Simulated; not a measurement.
## Optical response of Ba3SnS (model structure)

What colour and refractive index does Ba3SnS (model structure) have at this level of theory? The cell was made here by substitution or stacking, whether or not such a phase is known. It was built so: All O replaced by S and Pb replaced by Sn in the Pm-3m structure of Ba3PbO.

Calculated with an electronic-structure code; DFT, PBE, plane-wave PAW, default files, scalar-relativistic, independent-particle optical response without local fields.

This is a report of a sequence of runs, with most program output left out.

In doubt: too few empty bands were carried (step 2), so the values of those runs are not to be relied on.

### 1. The structure

It takes space group Pm-3m (No. 221, cubic). Conventional cell: a = 5.642 Å, b = 5.642 Å, c = 5.642 Å, α = 90.00°, β = 90.00°, γ = 90.00°. Nearest to Ba lie 2 S at 2.82 Å. Sn has 12 Ba at 3.99 Å nearest. Nearest to S lie 6 Ba at 2.82 Å. All O replaced by S and Pb replaced by Sn in the Pm-3m structure of Ba3PbO. Farther neighbours and most contacts between anions are not listed.

### 2. Relaxation

The structure was built or cut out here, so it is relaxed before any spectrum is computed.

This step: DFT, PBE, plane-wave PAW, default files, scalar-relativistic, relaxation.

input.yaml

```yaml
crystal:
  lattice:
    - [5.64245298, 0.0, 0.0]
    - [0.0, 5.64245298, 0.0]
    - [0.0, 0.0, 5.64245298]
  atoms:
    - { symbol: Ba, position: [0.5, 0.5, 0.0] }
    - { symbol: Ba, position: [0.5, 0.0, 0.5] }
    - { symbol: Ba, position: [0.0, 0.5, 0.5] }
    - { symbol: Sn, position: [0.0, 0.0, 0.0] }
    - { symbol: S, position: [0.5, 0.5, 0.5] }
kpoints:
  mp_grid: { grid: [4, 4, 4] }
scf:
  occupations: { method: fermi_dirac, width: 0.05 }
hamiltonian:
  xc: pbe
  pseudopotentials: { kind: paw }
output:
  forces: true
  stress: true
relax:
  f_tol: 0.02
  max_steps: 50
  cell: {}
```

The run is started by

```console
$ dft run input.yaml --threads 4 --pin off --max-ram 8192MiB --backend cpu --events-out ev --progress --plain --runs-dir out
```

Elapsed: 5.2 s, on 4 threads of Arm Neoverse V2, shared host; peak memory 0.58 GiB.

Relaxation path:

| step | energy less that of the first step (eV) | largest force component (eV/Å) | pressure (GPa) | volume (Å³) |
| --- | --- | --- | --- | --- |
| 1 | 0.0000 | 0.0000 | 7.33 | 179.64 |
| 2 | -0.6801 | 0.0000 | 1.24 | 207.21 |
| 3 | -0.7108 | 0.0000 | 0.28 | 213.87 |
| 4 | -0.7127 | 0.0000 | 0.02 | 215.89 |
| 5* | -0.7140 | 0.0000 | 0.02 | 215.89 |

Relaxation steps marked * repeat the geometry before them on a plane-wave basis chosen anew for their cell, so energy and pressure can jump there.

The run keeps the 48 symmetry operations that it works with, so distortions that break them were not tested.

| conventional cell, symmetrised | before | after | change |
| --- | --- | --- | --- |
| a (Å) | 5.642 | 5.999 | +6.3 % |
| b (Å) | 5.642 | 5.999 | +6.3 % |
| c (Å) | 5.642 | 5.999 | +6.3 % |
| volume (Å³/atom) | 35.93 | 43.18 | +20.2 % |

The relaxation ends with a pressure of 0.02 GPa.

### 3. Ground state and bands

The self-consistent density comes first; it also tells whether there is a gap, which decides the occupations and the need for a Drude term.

This step: DFT, PBE, plane-wave PAW, default files, scalar-relativistic, ground state.

input.yaml

```yaml
crystal:
  lattice:
    - [5.9989874453, 0.0, 0.0]
    - [0.0, 5.9989874453, 0.0]
    - [0.0, 0.0, 5.9989874453]
  atoms:
    - { symbol: Ba, position: [0.5, 0.5, 0.0] }
    - { symbol: Ba, position: [0.5, 0.0, 0.5] }
    - { symbol: Ba, position: [0.0, 0.5, 0.5] }
    - { symbol: Sn, position: [0.0, 0.0, 0.0] }
    - { symbol: S, position: [0.5, 0.5, 0.5] }
kpoints:
  mp_grid: { grid: [4, 4, 4] }
  band_path:
    path:
      - [[0.0, 0.0, 0.0], [0.0, 0.5, 0.0], [0.5, 0.5, 0.0], [0.0, 0.0, 0.0], [0.5, 0.5, 0.5], [0.0, 0.5, 0.0]]
      - [[0.5, 0.5, 0.0], [0.5, 0.5, 0.5]]
    npoints: 10
scf:
  occupations: { method: fermi_dirac, width: 0.05 }
  n_extra_bands: 9
hamiltonian:
  xc: pbe
  pseudopotentials: { kind: paw }
output:
  forces: true
  stress: true
  populations: true
  write_bands: true
  write_density: true
  write_potential: true
  elf: true
  volumetric_format: npy
```

It took 3.9 s on 4 threads; peak memory 0.63 GiB; 15 s of CPU time.

Numbers from this step:

```
free energy                  : -24780.1775 eV
Fermi energy                 : 7.031 eV
electrons                    : 50
symmetry operations          : 48
pressure                     : 0.02458 GPa
volume                       : 215.9 Å³
least direct gap on the path : 0.03107 eV
```

There are states at the Fermi level within the smearing, so the occupations stay smeared and the carriers get a Drude term. The cell is left with a pressure of 0.0 GPa after its relaxation.

Electronic bands along the path, in eV, zero at the Fermi level; v1 is the highest filled band, c1 the lowest empty one:

| point | v4 | v3 | v2 | v1 | c1 | c2 | c3 | c4 |
| --- | --- | --- | --- | --- | --- | --- | --- | --- |
| Γ | -2.91 | -0.03 | -0.03 | -0.03 | 0.12 | 0.12 | 0.29 | 0.29 |
| halfway | -2.99 | -1.14 | -0.30 | -0.30 | 0.08 | 0.51 | 0.65 | 0.95 |
| X | -3.06 | -1.71 | -0.46 | -0.46 | 0.21 | 1.15 | 1.42 | 1.89 |
| halfway | -3.14 | -1.41 | -0.80 | -0.57 | 0.66 | 1.30 | 1.45 | 1.71 |
| M | -3.21 | -1.05 | -1.05 | -0.67 | 1.31 | 1.31 | 1.65 | 1.72 |
| halfway | -3.07 | -1.16 | -0.74 | -0.46 | 0.50 | 0.63 | 0.95 | 1.18 |
| Γ | -2.91 | -0.03 | -0.03 | -0.03 | 0.12 | 0.12 | 0.29 | 0.29 |
| halfway | -3.83 | -1.20 | -0.57 | -0.57 | 0.74 | 0.74 | 1.19 | 1.57 |
| R | -4.64 | -0.34 | -0.34 | -0.34 | 0.97 | 0.97 | 0.97 | 1.82 |
| halfway | -3.91 | -1.12 | -0.88 | -0.41 | 0.98 | 1.40 | 1.43 | 1.58 |
| X | -3.06 | -1.71 | -0.46 | -0.46 | 0.21 | 1.15 | 1.42 | 1.89 |
| jump to M | -3.21 | -1.05 | -1.05 | -0.67 | 1.31 | 1.31 | 1.65 | 1.72 |
| halfway | -3.98 | -0.77 | -0.77 | -0.52 | 1.24 | 1.33 | 1.33 | 1.76 |
| R | -4.64 | -0.34 | -0.34 | -0.34 | 0.97 | 0.97 | 0.97 | 1.82 |

ELF in the ac plane at fractional y = 0.500, with atoms of Ba and S within 0.2 Å of it. It is the smooth field of the valence electrons, not physical close to the nuclei.

Ten even steps from '_' (0.02) to '@' (0.85), each cell a mean:
```
::::..__::%%@@**..::%%@@++____..::
....____..++@@@@%%%%@@%%--____....
__________::++%%%%%%##==__________
____________..::--::..____________
**==::____..--======--::..____--++
@@@@**::..++%%@@@@@@%%##::__==%%@@
##@@@@==..**@@@@%%@@@@%%--..##@@%%
__++@@**::##@@##::==@@@@==::%%%%::
__==@@**::##@@**__::%%@@==--%%%%..
==%%@@++..**@@@@**##@@@@==::%%@@**
@@@@%%--..++@@@@@@@@@@%%--..++@@@@
%%##==____--++**####**++..__::++%%
::..________....::::....______..::
____________--++****==::__________
..________==%%@@@@@@@@**::______..
::..____..##@@%%==++@@@@==____..::
::::..__::%%@@==____##@@**____..::
```
Atoms in or near the plane, at fractional coordinates: Ba at (0.50, 0.00), Ba at (0.00, 0.50), S at (0.50, 0.50).

Valence density in the ac plane at fractional y = 0.500, with atoms of Ba and S within 0.2 Å of it. It is the smooth field of the valence electrons, not physical close to the nuclei.

Ten even steps from '_' (0.0 e/Å³) to '@' (1.3 e/Å³), each cell a mean:
```
__________--%%@@++##@@++..________
__________..++@@@@@@##--__________
____________::==**++--..__________
______________..::....____________
....__________........__________..
**++::______..--====::..____..--++
@@@@**::__..==**%%##++::....--##@@
==%%%%--..::**%%==**##==....++@@##
::##@@--..::**##::==%%==..::**@@++
%%@@##::..::++####%%**--....==@@@@
%%##--..__..::++****==..____::++%%
--::..______..::::::..________..--
______________......______________
____________..::----::____________
__________..--##@@%%**::__________
__________::##@@##%%@@++..________
__________--%%%%::==@@**..________
```
Atoms in or near the plane, at fractional coordinates: Ba at (0.50, 0.00), Ba at (0.00, 0.50), S at (0.50, 0.50).

### 4. Spectrum

With the density converged, the vertical transitions are summed over the zone.

This step: DFT, PBE, plane-wave PAW, default files, scalar-relativistic, independent-particle optical response without local fields.

input.yaml, the sections that differ from step 3:

```yaml
kpoints:
  mp_grid: { grid: [5, 5, 5] }
scf:
  occupations: { method: fermi_dirac, width: 0.05 }
output:
  optics:
    e_range: [0, 22]
    de: 0.05
    sigma: 0.1
    drude_damping: 0.1
    nscf_kmesh: { grid: [8, 8, 8] }
    bands: { spectra_wanted_up_to: 22 }
# crystal, hamiltonian: as in step 3
```

It took 2.8 min on 4 threads; peak memory 3.1 GiB.

Numbers from this step:

```
main peak of the optical conductivity above 1 eV, first axis : 15.45 eV
Drude plasma energy, first axis                              : 0.5496 eV
bands summed                                                 : 137
spectra valid up to                                          : 26.21 eV
program's estimate of the k-sum error in Im epsilon          : 0.04 %
electrons in the f-sum                                       : 43.34
```

The Im ε, any direction has structure finer than the step of the table below, so its rows give means over 0.5 eV, whole bins alone (the curve runs from 0.3 to 22 eV). Peaks (eV: height): 1.80: 19.6, 6.65: 5.57.

Im ε, any direction against photon energy; means over each step:

photon energy (eV), Im ε, any direction and a bar:
```
      1.0       14.4 ###########################
      1.5       16.0 ##############################
      2.0       15.3 #############################
      2.5        9.1 #################
      3.0        5.1 #########
      3.5        4.7 #########
      4.0        3.8 #######
      4.5        2.8 #####
      5.0        1.6 ###
      5.5        1.6 ###
      6.0        1.8 ###
      6.5        4.2 ########
      7.0        3.4 ######
      7.5        1.9 ###
      8.0        1.5 ##
      8.5        1.1 ##
      9.0        1.0 #
      9.5        1.0 ##
     10.0        1.0 ##
     10.5        0.6 #
     11.0        0.4 
     11.5        0.3 
     12.0        0.2 
     12.5        0.2 
     13.0        0.3 
     13.5        0.4 
     14.0        1.3 ##
     14.5        1.8 ###
     15.0        2.5 ####
     15.5        2.5 ####
     16.0        1.5 ##
     16.5        1.7 ###
     17.0        2.1 ####
     17.5        1.8 ###
     18.0        1.6 ###
     18.5        1.2 ##
     19.0        1.0 #
     19.5        0.8 #
     20.0        0.9 #
     20.5        0.6 #
     21.0        0.6 #
     21.5        0.5 #
```

The Re ε, any direction by photon energy:

| photon energy (eV) | Re ε, any direction |
| --- | --- |
| 1 | 9.18 |
| 2 | -3.09 |
| 3 | -2.50 |
| 4 | -1.36 |
| 5 | -0.0430 |
| 6 | 1.58 |
| 7 | -0.654 |
| 8 | -0.277 |
| 9 | 0.351 |
| 10 | 0.187 |
| 11 | 0.630 |
| 12 | 1.07 |
| 13 | 1.67 |
| 14 | 2.57 |
| 15 | 1.42 |
| 16 | 0.469 |
| 17 | 0.555 |
| 18 | -0.318 |
| 19 | -0.124 |
| 20 | -0.00138 |
| 21 | -0.0465 |
| 22 | -2.3e-4 |

Table of refractive index n and extinction k by photon energy:

| photon energy (eV) | n | k |
| --- | --- | --- |
| 1 | 3.60 | 1.95 |
| 2 | 2.48 | 3.04 |
| 3 | 1.27 | 2.03 |
| 4 | 1.19 | 1.66 |
| 5 | 0.845 | 0.870 |
| 6 | 1.34 | 0.462 |
| 7 | 1.14 | 1.40 |
| 8 | 0.805 | 0.962 |
| 9 | 0.839 | 0.594 |
| 10 | 0.759 | 0.624 |
| 11 | 0.837 | 0.266 |
| 12 | 1.04 | 0.0891 |
| 13 | 1.30 | 0.120 |
| 14 | 1.66 | 0.418 |
| 15 | 1.52 | 0.936 |
| 16 | 1.00 | 0.734 |
| 17 | 1.17 | 0.906 |
| 18 | 0.816 | 0.992 |
| 19 | 0.673 | 0.760 |
| 20 | 0.673 | 0.674 |
| 21 | 0.543 | 0.584 |
| 22 | 0.388 | 0.389 |

The loss function −Im 1/ε at q → 0, any direction has structure finer than the step of the table below, so its rows give means over 0.5 eV, whole bins alone (the curve runs from 0.3 to 22 eV). Peaks (eV: height): 5.00: 0.680, 10.55: 1.33, 21.35: 2.69.

The loss function −Im 1/ε at q → 0, any direction by energy loss; means over each step:

| energy loss (eV) | loss function −Im 1/ε at q → 0, any direction |
| --- | --- |
| 1.0 | 0.0484 |
| 1.5 | 0.0463 |
| 2.0 | 0.0666 |
| 2.5 | 0.102 |
| 3.0 | 0.179 |
| 3.5 | 0.210 |
| 4.0 | 0.251 |
| 4.5 | 0.336 |
| 5.0 | 0.591 |
| 5.5 | 0.446 |
| 6.0 | 0.298 |
| 6.5 | 0.175 |
| 7.0 | 0.285 |
| 7.5 | 0.471 |
| 8.0 | 0.651 |
| 8.5 | 0.917 |
| 9.0 | 0.977 |
| 9.5 | 0.785 |
| 10.0 | 0.983 |
| 10.5 | 1.22 |
| 11.0 | 0.771 |
| 11.5 | 0.429 |
| 12.0 | 0.163 |
| 12.5 | 0.0927 |
| 13.0 | 0.107 |
| 13.5 | 0.0946 |
| 14.0 | 0.152 |
| 14.5 | 0.217 |
| 15.0 | 0.288 |
| 15.5 | 0.379 |
| 16.0 | 0.601 |
| 16.5 | 0.423 |
| 17.0 | 0.461 |
| 17.5 | 0.533 |
| 18.0 | 0.608 |
| 18.5 | 0.812 |
| 19.0 | 1.02 |
| 19.5 | 1.25 |
| 20.0 | 1.14 |
| 20.5 | 1.57 |
| 21.0 | 1.78 |
| 21.5 | 2.04 |

Values under 1 per cm are given as 1. The absorption coefficient, any direction by photon energy:

| photon energy (eV) | absorption coefficient, any direction (1/cm) |
| --- | --- |
| 1.00 | 2.0e5 |
| 2.00 | 6.2e5 |
| 3.00 | 6.2e5 |
| 4.00 | 6.7e5 |
| 5.00 | 4.4e5 |
| 6.00 | 2.8e5 |
| 7.00 | 9.9e5 |
| 8.00 | 7.8e5 |
| 9.00 | 5.4e5 |
| 10.00 | 6.3e5 |
| 11.00 | 3.0e5 |
| 12.00 | 1.1e5 |
| 13.00 | 1.6e5 |
| 14.00 | 5.9e5 |
| 15.00 | 1.4e6 |
| 16.00 | 1.2e6 |
| 17.00 | 1.6e6 |
| 18.00 | 1.8e6 |
| 19.00 | 1.5e6 |
| 20.00 | 1.4e6 |
| 21.00 | 1.2e6 |
| 22.00 | 8.7e5 |

At chosen wavelengths:

| wavelength (nm) | n | k | R (%) | 1/α |
| --- | --- | --- | --- | --- |
| 1550 | 3.84 | 2.158 | 45.3 | 57 nm |
| 1064 | 3.55 | 1.804 | 40.8 | 47 nm |
| 633 | 2.68 | 3.106 | 53.8 | 16 nm |
| 532 | 2.14 | 2.552 | 47.7 | 17 nm |
| 365 | 1.62 | 1.457 | 27.9 | 20 nm |
| 248 | 0.84 | 0.871 | 18.8 | 23 nm |
| 193 | 1.95 | 0.881 | 17.7 | 17 nm |

A polished face would reflect 49 % of daylight and look light grey (CIE x = 0.322, y = 0.334 under D65).

### 5. Results

```json
{
 "least direct gap on the path": "0.0311 eV",
 "main peak of the optical conductivity above 1 eV, first axis": "15.4 eV",
 "Drude plasma energy, first axis": "0.550 eV"
}
```

At this level (PBE, independent particles) Ba3SnS is a semimetal or has a tiny gap, with few carriers whose number hangs on mesh and smearing, and a Drude plasma energy of 0.5 eV; it reflects 47 % at 550 nm. The cell grew by 20.2 % in volume. Along x the bare Drude plasma energy is 0.5 eV; Re ε first rises through zero at 3.30 eV, higher, since interband strength adds to the carriers'. Im ε is 4.0 there, so the loss peak at that energy is weak. A polished face would reflect 49 % of daylight and look light grey (CIE x = 0.322, y = 0.334 under D65). In the base run ε includes the program's bounded estimate of what the bands above those summed add. The carriers' damping of 0.1 eV is typed, not computed; at 0.8 eV the carriers give 0 % of Im ε along the first axis; the rest comes from the sum over bands, which at low energy also holds close bands and the noise of the mesh. Spin-orbit coupling is left out although heavy atoms are present. The cell grew by 20 % in the relaxation, which can come from the guessed start or, where layers or molecules are weakly bound, from the missing dispersion term; a larger cell lowers ε. The gap is so small that the smearing puts carriers across it; at a true gap they would be absent, and excitons are missing too. The Fermi-Dirac width of 0.05 eV acts as an electron temperature of 580 K in the carriers' term.

[Logs are printed without paths, hosts, clocks, repeated set-up lines and the standing remarks that a program may print on its own settings, such as how far it seeks lower states.]

[Hosts, paths, dates, database ids (printed as entryN), source tags and the programs' standing remarks are cut or masked in the printed files.]
